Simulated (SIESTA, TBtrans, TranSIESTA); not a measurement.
**Green-function transport: H2 between adatoms on two Pt(111) faces, 3 x 3 cell (relaxed at zero bias, lead layers held)**

The experiment to be met: platinum break junctions in hydrogen at 4.2 K show a sharp histogram peak just below 1 G0, assigned to one H2 molecule in the contact (Measurement of the conductance of a hydrogen molecule (2002), arXiv cond-mat/0208407). Aim: how much does the transmission of H2 between adatoms on two Pt(111) faces, 3 x 3 cell (relaxed at zero bias, lead layers held) hang on the level of theory, and what does each level cost? The current runs along the third cell vector; the first and last atoms are layers of the leads.

Program: SIESTA 5.4.2, TBtrans 5.4.2 and TranSIESTA 5.4.2. Level of theory: PBE, numerical atomic orbitals (SZP), PseudoDojo norm-conserving files converted to PSML; other levels are named step by step, in the first sound run; inputs show where later runs differ. Results are calculated unless marked as measured.

**1. The structure**

The cell holds 76 atoms: 74 Pt and 2 H. Its edges and angles: a = 8.422 Å, b = 8.422 Å, c = 24.570 Å, α = 90.0°, β = 90.0°, γ = 60.0°. Regions: left electrode layer, 27 atoms (27 Pt); scattering region, 22 atoms (20 Pt and 2 H); right electrode layer, 27 atoms (27 Pt). The structure's axis is c.

**2. Relaxation with the leads held**

Contact distances set the coupling to the leads, so they are relaxed before any transport step; the lead layers are held so that they stay copies of the electrode cell.

The input, RELAX.fdf:

```
SystemLabel RELAX
NumberOfAtoms 76
NumberOfSpecies 2
%block ChemicalSpeciesLabel
  1 78 Pt
  2 1 H
%endblock ChemicalSpeciesLabel
LatticeConstant 1.0 Ang
%block LatticeVectors
  8.421642 0.000000 0.000000
  4.210821 7.293356 0.000000
  0.000000 0.000000 24.570309
%endblock LatticeVectors
AtomicCoordinatesFormat Ang
%block AtomicCoordinatesAndAtomicSpecies
  0.000000 0.000000 1.146040 1
  1.403607 2.431119 1.146040 1
  2.807214 4.862237 1.146040 1
  2.807214 0.000000 1.146040 1
  4.210821 2.431119 1.146040 1
  5.614428 4.862237 1.146040 1
  5.614428 0.000000 1.146040 1
  7.018035 2.431119 1.146040 1
  8.421642 4.862237 1.146040 1
  1.403607 0.810373 3.438121 1
  2.807214 3.241491 3.438121 1
  4.210821 5.672610 3.438121 1
  4.210821 0.810373 3.438121 1
  5.614428 3.241491 3.438121 1
  7.018035 5.672610 3.438121 1
  7.018035 0.810373 3.438121 1
  8.421642 3.241491 3.438121 1
  9.825249 5.672610 3.438121 1
  2.807214 1.620746 5.730201 1
  4.210821 4.051864 5.730201 1
  5.614428 6.482983 5.730201 1
  5.614428 1.620746 5.730201 1
  7.018035 4.051864 5.730201 1
  8.421642 6.482983 5.730201 1
  8.421642 1.620746 5.730201 1
  9.825249 4.051864 5.730201 1
  11.228856 6.482983 5.730201 1
  4.210821 2.431119 7.793074 1
  4.210821 2.431119 9.543074 2
  4.210821 2.431119 10.443074 2
  4.210821 2.431119 12.193074 1
  1.403607 0.810373 14.255946 1
  2.807214 3.241491 14.255946 1
  4.210821 5.672610 14.255946 1
  4.210821 0.810373 14.255946 1
  5.614428 3.241491 14.255946 1
  7.018035 5.672610 14.255946 1
  7.018035 0.810373 14.255946 1
  8.421642 3.241491 14.255946 1
  9.825249 5.672610 14.255946 1
  2.807214 1.620746 16.548027 1
  4.210821 4.051864 16.548027 1
  5.614428 6.482983 16.548027 1
  5.614428 1.620746 16.548027 1
  7.018035 4.051864 16.548027 1
  8.421642 6.482983 16.548027 1
  8.421642 1.620746 16.548027 1
  9.825249 4.051864 16.548027 1
  11.228856 6.482983 16.548027 1
  0.000000 0.000000 18.840108 1
  1.403607 2.431119 18.840108 1
  2.807214 4.862237 18.840108 1
  2.807214 0.000000 18.840108 1
  4.210821 2.431119 18.840108 1
  5.614428 4.862237 18.840108 1
  5.614428 0.000000 18.840108 1
  7.018035 2.431119 18.840108 1
  8.421642 4.862237 18.840108 1
  1.403607 0.810373 21.132188 1
  2.807214 3.241491 21.132188 1
  4.210821 5.672610 21.132188 1
  4.210821 0.810373 21.132188 1
  5.614428 3.241491 21.132188 1
  7.018035 5.672610 21.132188 1
  7.018035 0.810373 21.132188 1
  8.421642 3.241491 21.132188 1
  9.825249 5.672610 21.132188 1
  2.807214 1.620746 23.424269 1
  4.210821 4.051864 23.424269 1
  5.614428 6.482983 23.424269 1
  5.614428 1.620746 23.424269 1
  7.018035 4.051864 23.424269 1
  8.421642 6.482983 23.424269 1
  8.421642 1.620746 23.424269 1
  9.825249 4.051864 23.424269 1
  11.228856 6.482983 23.424269 1
%endblock AtomicCoordinatesAndAtomicSpecies
XC.Functional GGA
XC.Authors PBE
PAO.BasisSize SZP
PAO.EnergyShift 0.01 Ry
PAO.SplitNorm 0.15
Mesh.Cutoff 300 Ry
ElectronicTemperature 800 K
Spin non-polarized
MaxSCFIterations 100
SCF.MustConverge false
SCF.DM.Tolerance 0.0002
SCF.H.Tolerance 0.002 eV
SCF.Mixer.Method Pulay
SCF.Mixer.Weight 0.05
SCF.Mixer.History 10
WriteMullikenPop 1
%block kgrid.MonkhorstPack
  4 0 0 0.0
  0 4 0 0.0
  0 0 2 0.0
%endblock kgrid.MonkhorstPack
MD.TypeOfRun Broyden
MD.Steps 30
MD.MaxForceTol 0.05 eV/Ang
MD.MaxDispl 0.15 Ang
Geometry.Must.Converge false
WriteForces true
WriteMDXmol true
%block Geometry.Constraints
  atom [1 -- 27]
  atom [32 -- 76]
%endblock Geometry.Constraints
```

Command:

```sh
$ OMP_NUM_THREADS=1 mpirun -n 8 siesta RELAX.fdf > relax.out
```

Log:

```text
[set-up: chosen lines alone; mixer, timer, moment and ruler lines and repeats of a warning are left out throughout]
                           *  WELCOME TO SIESTA  *
reinit: Reading from file RELAX.fdf
reinit: System Label: RELAX
Semicore shell(s) with  8 electrons included in the valence for Pt
%block PAO.Basis                 # Define Basis set
# WARNING: This information might be incomplete!
Pt                    5                    # Species label, number of l-shells
 n=5   0   1                         # n, l, Nzeta
   2.496
   1.000
 n=6   0   1                         # n, l, Nzeta
   6.393
   1.000
 n=5   1   1                         # n, l, Nzeta
   2.949
   1.000
 n=6   1   1                         # n, l, Nzeta
   6.393
   1.000
 n=5   2   1                         # n, l, Nzeta
   4.859
   1.000
H                     1                    # Species label, number of l-shells
 n=1   0   1 P   1                   # n, l, Nzeta, Polarization, NzetaPol
   5.233
   1.000
%endblock PAO.Basis
siesta: System type = bulk
initatomlists: Number of atoms, orbitals, and projectors:     76   970  2378
redata: Spin configuration                          = none
redata: Mesh Cutoff                                 =   300.0000 Ry
redata: Max. number of SCF Iter                     =      100
Total number of electrons:  1334.000000
siesta: k-grid: Number of k-points = 23
  [ 1 -- 27 ]
  [ 32 -- 76 ]
                        Begin Broyden opt. move =      0
Attempting to read DM from file... Failed...
InitMesh: MESH = 80 x 80 x 256 = 1638400
InitMesh: Mesh cutoff (required, used) =   300.000   300.027 Ry
[...]
iscf     Eharris(eV)        E_KS(eV)     FreeEng(eV)     dDmax    Ef(eV) dHmax(eV)
   scf:    1  -260738.307347  -262153.158629  -262154.940341  0.682988  0.326696 75.614077
   scf:    2  -232072.822194  -254005.463236  -254006.385393  1.522240 -0.057612260.214037
   scf:    3  -262352.469813  -262780.267766  -262782.235421  1.382912 -0.296345 17.478004
   scf:    4  -261033.906285  -262272.052237  -262273.697651  1.246785 -1.520808 74.345564
   scf:    5  -261761.567496  -262028.015353  -262029.453512  0.238259 -1.639731 90.571849
   scf:    6  -261943.913686  -261986.261886  -261987.676873  0.019515 -1.636057 91.628856
   scf:    7  -262572.847169  -262302.974345  -262304.723068  0.402764 -1.709443 65.750113
   scf:    8  -262711.667026  -262575.851749  -262577.822336  0.884931 -1.831242 44.992454
   scf:    9  -262570.937360  -262825.544114  -262827.607277  0.367757 -2.277016 13.687725
   scf:   10  -261281.404583  -262227.043675  -262228.781399  0.254702 -2.270549 56.706444
   scf:   11  -259970.123105  -262134.548059  -262135.998082  1.566871 -2.607716 96.981651
   scf:   12  -263096.232147  -262728.597172  -262730.661201  0.917056 -2.820757 46.131665
[... 68 or more further cycles, with the geometry moves between them ...]
   scf:    8  -262883.447232  -262882.744172  -262884.969858  0.002519 -2.918351  3.198003
   scf:    9  -262884.393073  -262883.836298  -262886.061877  0.005453 -2.919504  1.084958
   scf:   10  -262883.662934  -262883.928964  -262886.153586  0.004500 -2.920609  0.649762
   scf:   11  -262883.996355  -262883.973800  -262886.198470  0.001093 -2.920239  0.219797
   scf:   12  -262883.971053  -262883.978289  -262886.202982  0.000881 -2.919589  0.099487
   scf:   13  -262883.979620  -262883.979526  -262886.204140  0.000287 -2.919467  0.006873
   scf:   14  -262883.979583  -262883.979556  -262886.204145  0.000121 -2.919289  0.003736
   scf:   15  -262883.979557  -262883.979557  -262886.204147  0.000064 -2.919251  0.003063
   scf:   16  -262883.979546  -262883.979552  -262886.204148  0.000073 -2.919279  0.002520
   scf:   17  -262883.979535  -262883.979543  -262886.204148  0.000078 -2.919273  0.003386
   scf:   18  -262883.979542  -262883.979543  -262886.204149  0.000055 -2.919278  0.002104
   scf:   19  -262883.979510  -262883.979527  -262886.204150  0.000142 -2.919306  0.001137
SCF Convergence by DM+H criterion
max |DM_out - DM_in|         :     0.0001420042
max |H_out - H_in|      (eV) :     0.0011366472
SCF cycle converged after 19 iterations
[...]
siesta: E_KS(eV) =          -262883.9795
[...]
Max    0.042061    constrained
[...]
outcoor: Relaxed atomic coordinates (Ang):
[...]
siesta: Final energy (eV):
siesta:  Band Struct. =  -44229.526776
siesta:       Kinetic =   74791.843795
siesta:       Hartree =  324724.960186
siesta:         Edftu =       0.000000
siesta:       Eso     =       0.000000
siesta:    Ext. field =       0.000000
siesta:         Exch. =  -44891.193046
siesta:         Corr. =   -2895.162715
siesta:     Bulk bias =       0.000000
siesta:   Exch.-corr. =  -47786.355761
siesta:  Ion-electron = -734232.293552
siesta:       Ion-ion =  119617.865805
siesta:       Ekinion =       0.000000
siesta: D3 dispersion =       0.000000
siesta:         Total = -262883.979527
siesta:         Fermi =      -2.919306
[...]
WARNING: BASIS_ENTHALPY and BASIS_HARRIS_ENTHALPY files are deprecated. They will be removed in future releases.
[...]
Job completed
Job completed
```

The job ended after 53 min (8 MPI ranks of Arm Neoverse N1, shared host; peak memory 2 GiB).

Relaxation path:

```
step  energy less that of the first step (eV)
   1                                   0.0000
   2                                  -0.1774
   3                                  -0.2625
```

The atoms that moved most (Å):

```csv
atom,dx,dy,dz,length
H29,0.000,0.000,-0.147,0.147
H30,0.000,0.000,0.147,0.147
Pt28,0.000,0.000,-0.048,0.048
Pt31,0.000,0.000,0.048,0.048
```

Numbers from this step:

```
free energy                            : -262886.2042 eV
Fermi energy                           : -2.919 eV
orbitals                               : 970
largest force component on a free atom : 0.04206 eV/Å
geometry steps                         : 4
```

The path lists 3 of the run's 4 geometries; the energy of the last one is missing from the table. From the first geometry to the last the energy changes by -0.288 eV.

**3. Bulk run of the lead**

This step: PBE, numerical atomic orbitals (SZP), PseudoDojo norm-conserving files converted to PSML; periodic bulk run (SIESTA 5.4.2).

System of this step: principal layer of the lead. The cell holds 27 atoms: 27 Pt. Its edges and angles: a = 8.422 Å, b = 8.422 Å, c = 6.876 Å, α = 90.0°, β = 90.0°, γ = 60.0°. The structure's axis is c.

The half-infinite leads enter through self-energies, which come from the Hamiltonian of one bulk principal layer. This run also gives the lead's Fermi level, to which the junction is matched.

The input, ELEC.fdf:

```
SystemLabel ELEC
NumberOfAtoms 27
NumberOfSpecies 2
%block ChemicalSpeciesLabel
  1 78 Pt
  2 1 H
%endblock ChemicalSpeciesLabel
LatticeConstant 1.0 Ang
%block LatticeVectors
  8.421642 0.000000 0.000000
  4.210821 7.293356 0.000000
  0.000000 0.000000 6.876242
%endblock LatticeVectors
AtomicCoordinatesFormat Ang
%block AtomicCoordinatesAndAtomicSpecies
  0.000000 0.000000 1.146040 1
  1.403607 2.431119 1.146040 1
  2.807214 4.862237 1.146040 1
  2.807214 0.000000 1.146040 1
  4.210821 2.431119 1.146040 1
  5.614428 4.862237 1.146040 1
  5.614428 0.000000 1.146040 1
  7.018035 2.431119 1.146040 1
  8.421642 4.862237 1.146040 1
  1.403607 0.810373 3.438121 1
  2.807214 3.241491 3.438121 1
  4.210821 5.672610 3.438121 1
  4.210821 0.810373 3.438121 1
  5.614428 3.241491 3.438121 1
  7.018035 5.672610 3.438121 1
  7.018035 0.810373 3.438121 1
  8.421642 3.241491 3.438121 1
  9.825249 5.672610 3.438121 1
  2.807214 1.620746 5.730201 1
  4.210821 4.051864 5.730201 1
  5.614428 6.482983 5.730201 1
  5.614428 1.620746 5.730201 1
  7.018035 4.051864 5.730201 1
  8.421642 6.482983 5.730201 1
  8.421642 1.620746 5.730201 1
  9.825249 4.051864 5.730201 1
  11.228856 6.482983 5.730201 1
%endblock AtomicCoordinatesAndAtomicSpecies
XC.Functional GGA
XC.Authors PBE
PAO.BasisSize SZP
PAO.EnergyShift 0.01 Ry
PAO.SplitNorm 0.15
Mesh.Cutoff 300 Ry
ElectronicTemperature 300 K
Spin non-polarized
MaxSCFIterations 200
SCF.MustConverge true
SCF.DM.Tolerance 0.0001
SCF.H.Tolerance 0.001 eV
SCF.Mixer.Method Pulay
SCF.Mixer.Weight 0.05
SCF.Mixer.History 10
WriteMullikenPop 1
%block kgrid.MonkhorstPack
  4 0 0 0.0
  0 4 0 0.0
  0 0 14 0.0
%endblock kgrid.MonkhorstPack
Diag.ParallelOverK true
TS.HS.Save true
TS.DE.Save true
```

Command:

```sh
$ OMP_NUM_THREADS=1 mpirun -n 8 siesta ELEC.fdf > periodic.lead.out
```

Log:

```text
[set-up: chosen lines alone; mixer, timer, moment and ruler lines and repeats of a warning are left out throughout]
                           *  WELCOME TO SIESTA  *
reinit: Reading from file ELEC.fdf
reinit: System Label: ELEC
Semicore shell(s) with  8 electrons included in the valence for Pt
%block PAO.Basis                 # Define Basis set
# WARNING: This information might be incomplete!
Pt                    5                    # Species label, number of l-shells
 n=5   0   1                         # n, l, Nzeta
   2.496
   1.000
 n=6   0   1                         # n, l, Nzeta
   6.393
   1.000
 n=5   1   1                         # n, l, Nzeta
   2.949
   1.000
 n=6   1   1                         # n, l, Nzeta
   6.393
   1.000
 n=5   2   1                         # n, l, Nzeta
   4.859
   1.000
H                     1                    # Species label, number of l-shells
 n=1   0   1 P   1                   # n, l, Nzeta, Polarization, NzetaPol
   5.233
   1.000
%endblock PAO.Basis
siesta: System type = bulk
initatomlists: Number of atoms, orbitals, and projectors:     27   351   864
redata: Spin configuration                          = none
redata: Mesh Cutoff                                 =   300.0000 Ry
redata: Max. number of SCF Iter                     =      200
Total number of electrons:   486.000000
siesta: k-grid: Number of k-points = 124
Attempting to read DM from file... Failed...
InitMesh: MESH = 80 x 80 x 72 = 460800
InitMesh: Mesh cutoff (required, used) =   300.000   303.015 Ry
[...]
iscf     Eharris(eV)        E_KS(eV)     FreeEng(eV)     dDmax    Ef(eV) dHmax(eV)
   scf:    1   -95847.250513   -95884.187474   -95884.294668  0.682779  0.491974  7.731601
   scf:    2   -95892.651074   -95888.452226   -95888.560196  0.016377  0.281401  7.122550
   scf:    3   -95926.627249   -95912.641841   -95912.770534  0.147823 -2.203333  0.174593
   scf:    4   -95912.542593   -95912.625992   -95912.753660  0.010540 -2.019151  0.386237
   scf:    5   -95912.710858   -95912.673244   -95912.801520  0.005501 -2.117730  0.116549
   scf:    6   -95912.681355   -95912.677812   -95912.806251  0.001598 -2.146819  0.033650
   scf:    7   -95912.677217   -95912.677526   -95912.805951  0.000425 -2.143097  0.043809
   scf:    8   -95912.678574   -95912.678174   -95912.806699  0.001160 -2.157025  0.007678
   scf:    9   -95912.677921   -95912.678071   -95912.806550  0.000657 -2.151346  0.020659
   scf:   10   -95912.678209   -95912.678143   -95912.806637  0.000178 -2.153508  0.014966
   scf:   11   -95912.678147   -95912.678145   -95912.806638  0.000019 -2.153530  0.014880
   scf:   12   -95912.678240   -95912.678211   -95912.806732  0.000264 -2.159129  0.000066
mix: Pulay -- inversion failed, > SVD [rank/size] 7 / 9
   scf:   13   -95912.678211   -95912.678211   -95912.806732  0.000002 -2.159109  0.000007
SCF Convergence by DM+H criterion
max |DM_out - DM_in|         :     0.0000017873
max |H_out - H_in|      (eV) :     0.0000065990
SCF cycle converged after 13 iterations
[...]
siesta: E_KS(eV) =           -95912.6782
[...]
Max    0.015251    constrained
[...]
siesta: Final energy (eV):
siesta:  Band Struct. =  -15826.572547
siesta:       Kinetic =   27271.353435
siesta:       Hartree =   14297.328232
siesta:         Edftu =       0.000000
siesta:       Eso     =       0.000000
siesta:    Ext. field =       0.000000
siesta:         Exch. =  -16374.892643
siesta:         Corr. =   -1059.540704
siesta:     Bulk bias =       0.000000
siesta:   Exch.-corr. =  -17434.433347
siesta:  Ion-electron =  -59200.020860
siesta:       Ion-ion =  -60846.905670
siesta:       Ekinion =       0.000000
siesta: D3 dispersion =       0.000000
siesta:         Total =  -95912.678211
siesta:         Fermi =      -2.159109
[...]
WARNING: BASIS_ENTHALPY and BASIS_HARRIS_ENTHALPY files are deprecated. They will be removed in future releases.
[...]
Mulliken Atomic Populations:
Atom #   charge [q] valence [e]  Species
     1     0.000065   17.999935  Pt
     2    -0.000026   18.000026  Pt
     3    -0.000026   18.000026  Pt
     4    -0.000026   18.000026  Pt
     5     0.000049   17.999951  Pt
     6    -0.000026   18.000026  Pt
     7    -0.000026   18.000026  Pt
     8    -0.000026   18.000026  Pt
     9     0.000049   17.999951  Pt
    10     0.000004   17.999996  Pt
    11    -0.000007   18.000007  Pt
    12     0.000004   17.999996  Pt
    13    -0.000007   18.000007  Pt
    14    -0.000007   18.000007  Pt
    15     0.000001   17.999999  Pt
    16     0.000004   17.999996  Pt
    17     0.000001   17.999999  Pt
    18     0.000001   17.999999  Pt
    19     0.000001   17.999999  Pt
    20     0.000001   17.999999  Pt
    21     0.000004   17.999996  Pt
    22     0.000001   17.999999  Pt
    23    -0.000007   18.000007  Pt
    24    -0.000007   18.000007  Pt
    25     0.000004   17.999996  Pt
    26    -0.000007   18.000007  Pt
    27     0.000004   17.999996  Pt
--------------------
 Total    -0.000000
[...]
Job completed
Job completed
```

It took 90 s on 8 MPI ranks; peak memory 1.7 GiB.

Numbers from this step:

| Item | Value |
| --- | --- |
| free energy | -95912.8067 eV |
| Fermi energy | -2.159 eV |
| orbitals | 351 |
| largest coupling past the next principal layer | 0 eV |

SIESTA lists orbital radii in bohr. The longest on the lead's atoms, 6.39 bohr, is 3.38 Å, so two such orbitals overlap up to 6.77 Å; the nearest atoms of layers two apart are 9.31 Å apart. The projectors of the pseudopotentials let the Hamiltonian reach a little farther than the overlap.

A principal layer may touch only the next one. The stored Hamiltonian has no element past the next layer.

(Continued in part 2 of 4.)

[Logs are printed without paths, hosts, clocks, repeated set-up lines and the standing remarks that a program may print on its own settings, such as how far it seeks lower states.]

[Hosts, paths, dates, database ids (printed as entryN), source tags and the programs' standing remarks are cut or masked in the printed files.]

[The hand estimate by Mott's formula is printed only where it lies within 25 % of the full integral.]
